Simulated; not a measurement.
# What other settings do to the phonons of HfB (Fm-3m), part 2 of 2

Aim: a phonon run on HfB (Fm-3m) at the usual settings, then tests of other inputs against it.

DFT PBEsol, scalar-relativistic, plane waves, PAW.

So far, highest frequency on the path or at a solved wavevector (cm⁻¹): step 3 (response at finite wavevector) 576.

## 5. Test: cold smearing 0.2 eV

The change under test: cold smearing 0.2 eV. Smearing changes how the states near the Fermi level or the gap screen a displacement. Against the base run the input also has a 2×2×2 q mesh.

Contents of input.yaml:

```yaml
crystal:
  lattice:
    - [0.0, 2.393636569, 2.393636569]
    - [2.393636569, 0.0, 2.393636569]
    - [2.393636569, 2.393636569, 0.0]
  atoms:
    - { symbol: Hf, position: [0.5, 0.5, 0.5] }
    - { symbol: B, position: [0.0, 0.0, 0.0] }
kpoints:
  mp_grid: { grid: [16, 16, 16] }
hamiltonian:
  xc: pbesol
scf:
  occupations: { method: cold, width: 0.2 }
output:
  eigenvalues: true
phonons:
  method: dfpt
  qmesh: [2, 2, 2]
  temperatures: { t_max: 1000, t_step: 50 }
  qpath:
    path:
      - [[0.0, 0.0, 0.0], [0.5, 0.0, 0.5], [0.625, 0.25, 0.625]]
      - [[0.375, 0.375, 0.75], [0.0, 0.0, 0.0], [0.5, 0.5, 0.5], [0.5, 0.25, 0.75], [0.5, 0.0, 0.5]]
    npoints: 10
```

Command:

```bash
> dft run input.yaml --threads 4 --pin off --max-ram 7168MiB --backend cpu --events-out ev --progress --plain --runs-dir out
```

Numbers of over 12 decimals in the logs are rounded to 6 here.

Output:

```text
Engine: dft, aarch64-unknown-linux-gnu
Pseudopotentials: kind: paw
Pseudopotential: Hf, paw, valence charge 26, recommended cutoff 420 eV (normal), Hf.paw
Pseudopotential: B, paw, valence charge 3, recommended cutoff 420 eV (normal), B.paw
Functional definition: PBEsol
  exchange = pbesol_x
  correlation = pbesol_c
Crystal: 2 atoms, lattice volume = 27.429 Å³
Basis set: ecut = 420 eV, 531 PW (Γ), exchange–correlation on 48×48×48 points (8 copies of the dense FFT grid, shifted against one another)
Bands: 19, of which v1, the nominal top of the filled ones, is band 15 counted from 1 (14 counted from 0)
Symmetry: 48 space group operations
k-points: 145 of 4096
Non-local potential: Hf, projectors of the file, l = 0: 3, l = 1: 2, l = 2: 2, l = 3: 3
Non-local potential: B, projectors of the file, l = 0: 2, l = 1: 2, l = 2: 1
PAW form: soft (Blöchl's): semilocal exchange-correlation on the pseudo side does not see the compensation charge
PAW frozen core: Hf, regenerated for the run's functional, and the local potential with it (the file was generated under x = pbe(κ = 0.804, μ = 0.219515), c = pbe(β = 0.066725))
PAW frozen core: B, regenerated for the run's functional, and the local potential with it (the file was generated under x = pbe(κ = 0.804, μ = 0.219515), c = pbe(β = 0.066725))
PAW one-centre angular grid: Hf, 590 points (default); XC on 64 Gauss nodes
PAW one-centre angular grid: B, 110 points (default); XC on 64 Gauss nodes
Initial density: superposition of atomic densities (neutral atoms: chi_scale 0, normalization atom), corrected by the library's trained network
Initial wavefunctions: pseudopotential atomic-orbital guess
Functional: x = pbesol(κ = 0.804, μ = 0.123457), c = pbesol(β = 0.046)
SCF iter   1: F=—  HF=-15751.565006 eV  |F-HF|=—  |Δ(HF+E_count)|=         —  Δρ=5.42e-3  dr2=1.11e-2  ethr=1.77e-3  ⟨swp⟩=4.1  Hψ=10716  notcnv=0
preconditioner: auto → Kerker (q_TF=auto, 2.754 Å⁻¹)  [metal: Δε(μ)=0.044 eV  Ē_g=17.784 eV  σ=0.200 eV  W_gap=0.16  n_scr=14 (ndim 8)  ℏωp=36.8 eV  f_vac=0.000  D(μ)=0.99/eV (n_scr^D=8)]
SCF iter   2: F=—  HF=-15751.562472 eV  |F-HF|=—  |Δ(HF+E_count)|=   2.53e-3  S|Δr|=    0.00e0  Δρ=2.92e-3  dr2=3.21e-3  ethr=3.82e-5  ⟨swp⟩=1.0  Hψ=3917  notcnv=0
SCF iter   3: F=—  HF=-15751.561536 eV  |F-HF|=—  |Δ(HF+E_count)|=   9.36e-4  S|Δr|=    0.00e0  Δρ=5.55e-4  dr2=9.60e-5  ethr=1.11e-5  ⟨swp⟩=2.0  Hψ=3188  notcnv=0  defer=2
SCF iter   4: F=—  HF=-15751.561513 eV  |F-HF|=—  |Δ(HF+E_count)|=   2.35e-5  S|Δr|=    0.00e0  Δρ=2.87e-4  dr2=1.77e-5  ethr=3.31e-7  ⟨swp⟩=2.0  Hψ=4796  notcnv=0  defer=1
SCF iter   5: F=—  HF=-15751.561493 eV  |F-HF|=—  |Δ(HF+E_count)|=   1.96e-5  S|Δr|=    0.00e0  Δρ=1.01e-4  dr2=2.29e-6  ethr=6.12e-8  ⟨swp⟩=2.0  Hψ=3757  notcnv=0
SCF iter   6: F=—  HF=-15751.561493 eV  |F-HF|=—  |Δ(HF+E_count)|=   4.42e-7  S|Δr|=    0.00e0  Δρ=2.78e-5  dr2=1.77e-7  ethr=7.88e-9  ⟨swp⟩=2.0  Hψ=3748  notcnv=0
SCF iter   7: F=—  HF=-15751.561492 eV  |F-HF|=—  |Δ(HF+E_count)|=   3.49e-8  S|Δr|=    0.00e0  Δρ=4.97e-6  dr2=5.35e-9  ethr=6.09e-10  ⟨swp⟩=2.2  Hψ=4321  notcnv=0
SCF iter   8: F=—  HF=-15751.561492 eV  |F-HF|=—  |Δ(HF+E_count)|=   1.12e-9  S|Δr|=    0.00e0  Δρ=1.04e-6  dr2=2.11e-10  ethr=1.85e-11  ⟨swp⟩=2.0  Hψ=4651  notcnv=0
SCF iter   9: F=-15751.561492 eV  HF=-15751.561492 eV  |F-HF|=5.46e-12  |Δ(HF+E_count)|=  1.38e-10  S|Δr|=    0.00e0  Δρ=1.33e-7  dr2=2.56e-12  ethr=1.00e-12  ⟨swp⟩=4.9  Hψ=14022  notcnv=0
SCF 1 converged in 9 iterations: F = -15751.561492 eV  dr2 = 2.56e-12
[...]
phonons: the bands overlap, so this run is a metal and interpolates without the dipole-dipole term. If the crystal is really an insulator or semiconductor, its LO-TO splitting is missing
NSCF: frozen V_eff on 145 k-points
NSCF: frozen V_eff on 349 k-points
DFPT response loops at q = (0, 0, 0) (fractional): preconditioner auto → Kerker (q_TF=auto, 2.754 Å⁻¹) (partly filled bands, converged f_vac=0.000); β = 1.00, the filter's whole step (`scf.mixing.beta` (0.50) is not read by the response loops under this deck's `scf.mixing.preconditioner`; to damp them name `kerker` or `kerker_dos`, under which they read `scf.mixing.beta`, and type it under 1.00, their step now; both keys bind the ground state too); Broyden in place of MSR1
NSCF: frozen V_eff on 2196 k-points
DFPT response loops at q = (0, 0, -0.5) (fractional): mixed as the last ones told, above
```

Run time: 85 s. Hardware: 4 threads of Arm Neoverse N1, shared host; peak memory 1.7 GiB.

The run was cut off at the time limit after its SCF cycle had converged; no result of it is taken.

The program's message: “Warning: RAYON”

## 6. Test: Fermi-Dirac smearing 0.025 eV

The change under test: Fermi-Dirac smearing 0.025 eV. Smearing changes how the states near the Fermi level or the gap screen a displacement. Against the base run the input also has a 2×2×2 q mesh.

input.yaml, as its differences from that of step 5:

```diff
@@ -13,3 +13,3 @@
 scf:
-  occupations: { method: cold, width: 0.2 }
+  occupations: { method: fermi_dirac, width: 0.025 }
 output:
```

Output:

```text
Engine: dft, aarch64-unknown-linux-gnu
Pseudopotentials: kind: paw
Pseudopotential: Hf, paw, valence charge 26, recommended cutoff 420 eV (normal), Hf.paw
Pseudopotential: B, paw, valence charge 3, recommended cutoff 420 eV (normal), B.paw
Functional definition: PBEsol
  exchange = pbesol_x
  correlation = pbesol_c
Crystal: 2 atoms, lattice volume = 27.429 Å³
Basis set: ecut = 420 eV, 531 PW (Γ), exchange–correlation on 48×48×48 points (8 copies of the dense FFT grid, shifted against one another)
Bands: 19, of which v1, the nominal top of the filled ones, is band 15 counted from 1 (14 counted from 0)
Symmetry: 48 space group operations
k-points: 145 of 4096
Non-local potential: Hf, projectors of the file, l = 0: 3, l = 1: 2, l = 2: 2, l = 3: 3
Non-local potential: B, projectors of the file, l = 0: 2, l = 1: 2, l = 2: 1
PAW form: soft (Blöchl's): semilocal exchange-correlation on the pseudo side does not see the compensation charge
PAW frozen core: Hf, regenerated for the run's functional, and the local potential with it (the file was generated under x = pbe(κ = 0.804, μ = 0.219515), c = pbe(β = 0.066725))
PAW frozen core: B, regenerated for the run's functional, and the local potential with it (the file was generated under x = pbe(κ = 0.804, μ = 0.219515), c = pbe(β = 0.066725))
PAW one-centre angular grid: Hf, 590 points (default); XC on 64 Gauss nodes
PAW one-centre angular grid: B, 110 points (default); XC on 64 Gauss nodes
Initial density: superposition of atomic densities (neutral atoms: chi_scale 0, normalization atom), corrected by the library's trained network
Initial wavefunctions: pseudopotential atomic-orbital guess
Functional: x = pbesol(κ = 0.804, μ = 0.123457), c = pbesol(β = 0.046)
SCF iter   1: F=—  HF=-15751.568723 eV  |F-HF|=—  |Δ(HF+E_count)|=         —  Δρ=5.43e-3  dr2=1.11e-2  ethr=1.77e-3  ⟨swp⟩=4.7  Hψ=10908  notcnv=0
preconditioner: auto → Kerker (q_TF=auto, 2.754 Å⁻¹)  [metal: Δε(μ)=0.044 eV  Ē_g=17.784 eV  σ=0.025 eV  W_gap=0.37  n_scr=14 (ndim 8)  ℏωp=36.8 eV  f_vac=0.000  D(μ)=0.80/eV (n_scr^D=8)]
SCF iter   2: F=—  HF=-15751.566169 eV  |F-HF|=—  |Δ(HF+E_count)|=   2.55e-3  Δρ=2.98e-3  dr2=3.34e-3  ethr=3.84e-5  ⟨swp⟩=2.0  Hψ=4394  notcnv=0  defer=41
SCF iter   3: F=—  HF=-15751.565179 eV  |F-HF|=—  |Δ(HF+E_count)|=   9.90e-4  Δρ=5.69e-4  dr2=1.01e-4  ethr=1.15e-5  ⟨swp⟩=2.0  Hψ=3755  notcnv=0  defer=43
SCF iter   4: F=—  HF=-15751.565154 eV  |F-HF|=—  |Δ(HF+E_count)|=   2.47e-5  Δρ=2.96e-4  dr2=1.89e-5  ethr=3.48e-7  ⟨swp⟩=2.0  Hψ=4777  notcnv=0  defer=43
SCF iter   5: F=—  HF=-15751.565133 eV  |F-HF|=—  |Δ(HF+E_count)|=   2.12e-5  Δρ=1.15e-4  dr2=2.97e-6  ethr=6.51e-8  ⟨swp⟩=2.0  Hψ=3721  notcnv=0  defer=43
SCF iter   6: F=—  HF=-15751.565133 eV  |F-HF|=—  |Δ(HF+E_count)|=   2.80e-8  Δρ=3.16e-5  dr2=2.26e-7  ethr=1.02e-8  ⟨swp⟩=2.0  Hψ=3724  notcnv=0  defer=43
SCF iter   7: F=—  HF=-15751.565133 eV  |F-HF|=—  |Δ(HF+E_count)|=   3.97e-8  Δρ=5.61e-6  dr2=7.18e-9  ethr=7.79e-10  ⟨swp⟩=1.4  Hψ=2894  notcnv=0  defer=43
SCF iter   8: F=—  HF=-15751.565133 eV  |F-HF|=—  |Δ(HF+E_count)|=   2.78e-9  Δρ=1.01e-6  dr2=2.09e-10  ethr=2.47e-11  ⟨swp⟩=2.0  Hψ=4571  notcnv=0  defer=43
SCF iter   9: F=-15751.565133 eV  HF=-15751.565133 eV  |F-HF|=7.28e-12  |Δ(HF+E_count)|=  9.46e-11  Δρ=1.26e-7  dr2=2.67e-12  ethr=1.00e-12  ⟨swp⟩=5.1  Hψ=14111  notcnv=0
SCF 1 converged in 9 iterations: F = -15751.565133 eV  dr2 = 2.67e-12
[...]
phonons: the bands overlap, so this run is a metal and interpolates without the dipole-dipole term. If the crystal is really an insulator or semiconductor, its LO-TO splitting is missing
NSCF: frozen V_eff on 145 k-points
NSCF: frozen V_eff on 349 k-points
DFPT response loops at q = (0, 0, 0) (fractional): preconditioner auto → Kerker (q_TF=auto, 2.754 Å⁻¹) (partly filled bands, converged f_vac=0.000); β = 1.00, the filter's whole step (`scf.mixing.beta` (0.50) is not read by the response loops under this deck's `scf.mixing.preconditioner`; to damp them name `kerker` or `kerker_dos`, under which they read `scf.mixing.beta`, and type it under 1.00, their step now; both keys bind the ground state too); Broyden in place of MSR1
NSCF: frozen V_eff on 2196 k-points
DFPT response loops at q = (0, 0, -0.5) (fractional): mixed as the last ones told, above
```

Elapsed: 84 s, on 4 threads; peak memory 1.7 GiB.

The run was cut off at the time limit after its SCF cycle had converged; no result of it is taken.

The program's message: “Warning: RAYON”

## 7. Test: shifted k mesh

The change under test: shifted k mesh. A shifted mesh samples other points and can lower the symmetry. Against the base run the input also has a 2×2×2 q mesh.

input.yaml, as its differences from that of step 6:

```diff
@@ -9,3 +9,3 @@
 kpoints:
-  mp_grid: { grid: [16, 16, 16] }
+  mp_grid: { grid: [16, 16, 16], shift: [0.5, 0.5, 0.5] }
 hamiltonian:
@@ -13,3 +13,3 @@
 scf:
-  occupations: { method: fermi_dirac, width: 0.025 }
+  occupations: { method: methfessel_paxton, width: 0.15 }
 output:
```

Output:

```text
Warning: crystal.symmetry: narrowed to the stabiliser of the k-point mesh — unitary ops 48 → 12; excluded 36 operations that carry a point of the 16×16×16 mesh (shift [0.5, 0.5, 0.5]) off the mesh (the run samples exactly the mesh kpoints.mp_grid names, as under crystal.symmetry.detect: false, and its converged state has the mesh's symmetry, not the crystal's; ε∞, the Born charges and the force constants of a linear  [...]
Engine: dft, aarch64-unknown-linux-gnu
Pseudopotentials: kind: paw
Pseudopotential: Hf, paw, valence charge 26, recommended cutoff 420 eV (normal), Hf.paw
Pseudopotential: B, paw, valence charge 3, recommended cutoff 420 eV (normal), B.paw
Functional definition: PBEsol
  exchange = pbesol_x
  correlation = pbesol_c
Crystal: 2 atoms, lattice volume = 27.429 Å³
Basis set: ecut = 420 eV, 531 PW (Γ), exchange–correlation on 48×48×48 points (8 copies of the dense FFT grid, shifted against one another)
Bands: 19, of which v1, the nominal top of the filled ones, is band 15 counted from 1 (14 counted from 0)
Symmetry: 12 space group operations
k-points: 408 of 4096
Non-local potential: Hf, projectors of the file, l = 0: 3, l = 1: 2, l = 2: 2, l = 3: 3
Non-local potential: B, projectors of the file, l = 0: 2, l = 1: 2, l = 2: 1
PAW form: soft (Blöchl's): semilocal exchange-correlation on the pseudo side does not see the compensation charge
PAW frozen core: Hf, regenerated for the run's functional, and the local potential with it (the file was generated under x = pbe(κ = 0.804, μ = 0.219515), c = pbe(β = 0.066725))
PAW frozen core: B, regenerated for the run's functional, and the local potential with it (the file was generated under x = pbe(κ = 0.804, μ = 0.219515), c = pbe(β = 0.066725))
PAW one-centre angular grid: Hf, 590 points (default); XC on 64 Gauss nodes
PAW one-centre angular grid: B, 110 points (default); XC on 64 Gauss nodes
Initial density: superposition of atomic densities (neutral atoms: chi_scale 0, normalization atom), corrected by the library's trained network
Initial wavefunctions: pseudopotential atomic-orbital guess
Functional: x = pbesol(κ = 0.804, μ = 0.123457), c = pbesol(β = 0.046)
SCF iter   1: F=—  HF=-15751.564970 eV  |F-HF|=—  |Δ(HF+E_count)|=         —  Δρ=5.42e-3  dr2=1.11e-2  ethr=1.77e-3  ⟨swp⟩=4.2  Hψ=30339  notcnv=0
preconditioner: auto → Kerker (q_TF=auto, 2.754 Å⁻¹)  [metal: Δε(μ)=0.006 eV  Ē_g=17.784 eV  σ=0.150 eV  W_gap=0.03  n_scr=14 (ndim 8)  ℏωp=36.8 eV  f_vac=0.000  D(μ)=1.14/eV (n_scr^D=14)]
SCF iter   2: F=—  HF=-15751.562438 eV  |F-HF|=—  |Δ(HF+E_count)|=   2.53e-3  S|Δr|=    0.00e0  Δρ=2.92e-3  dr2=3.21e-3  ethr=3.83e-5  ⟨swp⟩=1.0  Hψ=11017  notcnv=0
SCF iter   3: F=—  HF=-15751.561498 eV  |F-HF|=—  |Δ(HF+E_count)|=   9.40e-4  S|Δr|=    0.00e0  Δρ=5.52e-4  dr2=9.45e-5  ethr=1.11e-5  ⟨swp⟩=2.0  Hψ=9053  notcnv=0  defer=1
SCF iter   4: F=—  HF=-15751.561478 eV  |F-HF|=—  |Δ(HF+E_count)|=   2.00e-5  S|Δr|=    0.00e0  Δρ=2.84e-4  dr2=1.72e-5  ethr=3.26e-7  ⟨swp⟩=2.0  Hψ=13552  notcnv=0
SCF iter   5: F=—  HF=-15751.561458 eV  |F-HF|=—  |Δ(HF+E_count)|=   1.93e-5  S|Δr|=    0.00e0  Δρ=8.42e-5  dr2=1.60e-6  ethr=5.93e-8  ⟨swp⟩=2.8  Hψ=15416  notcnv=0
SCF iter   6: F=—  HF=-15751.561458 eV  |F-HF|=—  |Δ(HF+E_count)|=   3.48e-7  S|Δr|=    0.00e0  Δρ=2.33e-5  dr2=1.19e-7  ethr=5.51e-9  ⟨swp⟩=2.2  Hψ=13105  notcnv=0
SCF iter   7: F=—  HF=-15751.561458 eV  |F-HF|=—  |Δ(HF+E_count)|=   3.52e-8  S|Δr|=    0.00e0  Δρ=4.02e-6  dr2=2.67e-9  ethr=4.11e-10  ⟨swp⟩=2.0  Hψ=11488  notcnv=0
SCF iter   8: F=—  HF=-15751.561458 eV  |F-HF|=—  |Δ(HF+E_count)|=  6.66e-10  S|Δr|=    0.00e0  Δρ=1.10e-6  dr2=2.18e-10  ethr=9.20e-12  ⟨swp⟩=2.0  Hψ=12186  notcnv=0
SCF iter   9: F=-15751.561458 eV  HF=-15751.561458 eV  |F-HF|=3.64e-12  |Δ(HF+E_count)|=  1.75e-10  S|Δr|=    0.00e0  Δρ=1.27e-7  dr2=2.59e-12  ethr=1.00e-12  ⟨swp⟩=4.6  Hψ=40009  notcnv=0
SCF 1 converged in 9 iterations: F = -15751.561458 eV  dr2 = 2.59e-12
[...]
phonons: the bands overlap, so this run is a metal and interpolates without the dipole-dipole term. If the crystal is really an insulator or semiconductor, its LO-TO splitting is missing
NSCF: frozen V_eff on 408 k-points
NSCF: frozen V_eff on 1088 k-points
DFPT response loops at q = (0, 0, 0) (fractional): preconditioner auto → Kerker (q_TF=auto, 2.754 Å⁻¹) (partly filled bands, converged f_vac=0.000); β = 1.00, the filter's whole step (`scf.mixing.beta` (0.50) is not read by the response loops under this deck's `scf.mixing.preconditioner`; to damp them name `kerker` or `kerker_dos`, under which they read `scf.mixing.beta`, and type it under 1.00, their step now; both keys bind the ground state too); Broyden in place of MSR1
NSCF: frozen V_eff on 4096 k-points
DFPT response loops at q = (0, 0, -0.5) (fractional): mixed as the last ones told, above
```

Run time: 85 s. Hardware: 4 threads; peak memory 2.6 GiB.

The run was cut off at the time limit after its SCF cycle had converged; no result of it is taken.

The program's message: “Warning: rende”

## 8. What came out

```json
{"highest optical mode at the zone centre (no LO-TO term), base": "470 cm⁻¹", "lowest optical zone-centre mode, base": "470 cm⁻¹"}
```

With Fermi-Dirac smearing 1 eV the run was stopped at its time limit after 85 s, which says nothing on the setting. With cold smearing 0.2 eV the run was stopped at its time limit after 85 s, which says nothing on the setting. With Fermi-Dirac smearing 0.025 eV the run was stopped at its time limit after 84 s, which says nothing on the setting. With shifted k mesh the run was stopped at its time limit after 85 s, which says nothing on the setting. With no gap, or one that is small against the smearing, the frequencies hang on the k mesh and the smearing, most of all near Kohn anomalies. The phonon runs are without spin polarisation, although the cell has an odd electron count. Spin-orbit coupling is left out, which can matter for the heavy elements here. These are harmonic frequencies at zero temperature: anharmonic shifts, linewidths and thermal expansion are left out.

[Logs are printed without paths, hosts, clocks, repeated set-up lines and the standing remarks that a program may print on its own settings, such as how far it seeks lower states.]

[Hosts, paths, dates, database ids (printed as entryN), source tags and the programs' standing remarks are cut or masked in the printed files.]
